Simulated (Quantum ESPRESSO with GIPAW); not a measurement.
# From a shielding tensor to span, skew and asymmetry: 17O in KSrCO3F

A GIPAW calculation (PBEsol, plane-wave PAW, Quantum ESPRESSO with GIPAW in a patched development version; no macroscopic shape term) gives this shielding tensor, in ppm and Cartesian axes, for one O site of KSrCO3F (atom 4; bound to CSr2K2; site symmetry mm2):

```
     -5.41      -25.80        0.00
    -25.80      -35.20        0.00
      0.00        0.00      177.10
```

The cell is the P-6m2 form of a database entry, atoms relaxed, static and at 0 K.

**Task.** Find the isotropic shielding, the principal values, span and skew, and the reduced anisotropy and asymmetry.

1. The isotropic value is a third of the trace: (-5.41 − 35.20 + 177.10) / 3 = 45.5 ppm.

2. Line positions depend to first order on the symmetric part alone, (σ + σᵀ)/2, which here differs from the tensor by rounding at most. Less the isotropic value it is

```
    -50.91      -25.80        0.00
    -25.80      -80.70        0.00
      0.00        0.00      131.60
```

3. For this traceless matrix D, let p = tr(D²)/6 = 4626 and q = det(D)/2 = 226513. With φ = arccos(q / p^(3/2)) / 3 = 14.65°, the eigenvalues are 2√p cos(φ + 120°·m): 131.6, -36.0 and -95.6. So σ11 = -50.1, σ22 = 9.5 and σ33 = 177.1 ppm.

4. Span Ω = σ33 − σ11 = 227.2 ppm. Skew κ = 3(σ_iso − σ22)/Ω = 0.48.

5. In the Haeberlen order, zz is the value farthest from σ_iso (177.1), yy the nearest (9.5). The reduced anisotropy is σ_zz − σ_iso = 131.6 ppm and η = (σ_yy − σ_xx)/(σ_zz − σ_iso) = 0.45.

6. From the shielding alone, a static powder pattern of a rigid site is 227.2 ppm wide, with its peak 167.6 ppm from the most shielded edge; the quadrupolar coupling of this nucleus reshapes it and can swamp it.

Wall times in the study that this comes from, which may hold more runs than are used here (PBEsol, KSrCO3F, 7 atoms, k-mesh 4×4×4, cutoff 55 Ry), all on 4 MPI ranks of Arm Neoverse V1, shared host:

| program | run | wall time |
| --- | --- | --- |
| Quantum ESPRESSO's pw.x | SCF | 37 s |
| Quantum ESPRESSO's gipaw.x | NMR shieldings | 3.7 min |

Each time is that of one step. Some steps read the files of earlier runs, which need not all be listed here.

[Banner, clock, file and message-heading lines were taken out of the pw.x and gipaw.x logs.]

[Logs are printed without paths, hosts, clocks, repeated set-up lines and the standing remarks that a program may print on its own settings, such as how far it seeks lower states.]

[Hosts, paths, dates, database ids (printed as entryN), source tags and the programs' standing remarks are cut or masked in the printed files.]

[This study's Quantum ESPRESSO runs used a patched development version (8.0dev).]
